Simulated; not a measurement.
Records of electronic-structure calculations.

**Ag (Fm-3m, 1 atom in the cell): from the cell to its phonons**

The structure is cubic, space group Fm-3m (No. 225). The conventional cell has a = 4.054 Å, b = 4.054 Å, c = 4.054 Å, α = 90.00°, β = 90.00°, γ = 90.00°. Nearest to Ag lie 12 Ag at 2.87 Å.

```xyz
1
Lattice="0.0000 2.0268 2.0268 2.0268 0.0000 2.0268 2.0268 2.0268 0.0000" Properties=species:S:1:pos:R:3 pbc="T T T"
Ag    0.0000    0.0000    0.0000
```

| Quantity | Value |
| --- | --- |
| method | DFT PBEsol, scalar-relativistic, plane waves, PAW |
| program | unnamed code |
| settings of one run | cutoff 420 eV, 24×24×24 k-mesh, 4×4×4 q-mesh, Methfessel-Paxton occupations, smearing width 0.2 eV |
| cost | 3 runs, 5.4 min in all on 4 threads of Arm Neoverse V2, shared host (the runs of this entry) |
| notes | With no gap, or one that is small against the smearing, the frequencies hang on the k mesh and the smearing, most of all near Kohn anomalies. These are harmonic frequencies at zero temperature: anharmonic shifts, linewidths and thermal expansion are left out. |
| space group after relaxation (within 0.01 Å) | Fm-3m |
| volume per atom | 16.7 Å³ |
| electronic character | no gap on this mesh |
| lowest mode on the q mesh (acoustic modes at Γ apart) | 54.2 cm⁻¹ |
| highest frequency on the path or at a solved wavevector | 179 cm⁻¹ |
| zero-point energy per atom | 21.4 meV |
| heat capacity at 300 K | 24.3 J/(mol atoms K) |
| vibrational entropy at 300 K | 41.5 J/(mol atoms K) |
| Debye temperature (second moment) | 224 K |
| imaginary modes on the 4×4×4 q mesh | none |

The structure is a minimum as far as tested: no mode is imaginary at the 8 irreducible wavevectors of the 4×4×4 mesh, and the softest away from the acoustic zeros lies at 54 cm⁻¹. With no gap, or one that is small against the smearing, the frequencies hang on the k mesh and the smearing, most of all near Kohn anomalies.

[Logs are printed without paths, hosts, clocks, repeated set-up lines and the standing remarks that a program may print on its own settings, such as how far it seeks lower states.]

[Hosts, paths, dates, database ids (printed as entryN), source tags and the programs' standing remarks are cut or masked in the printed files.]
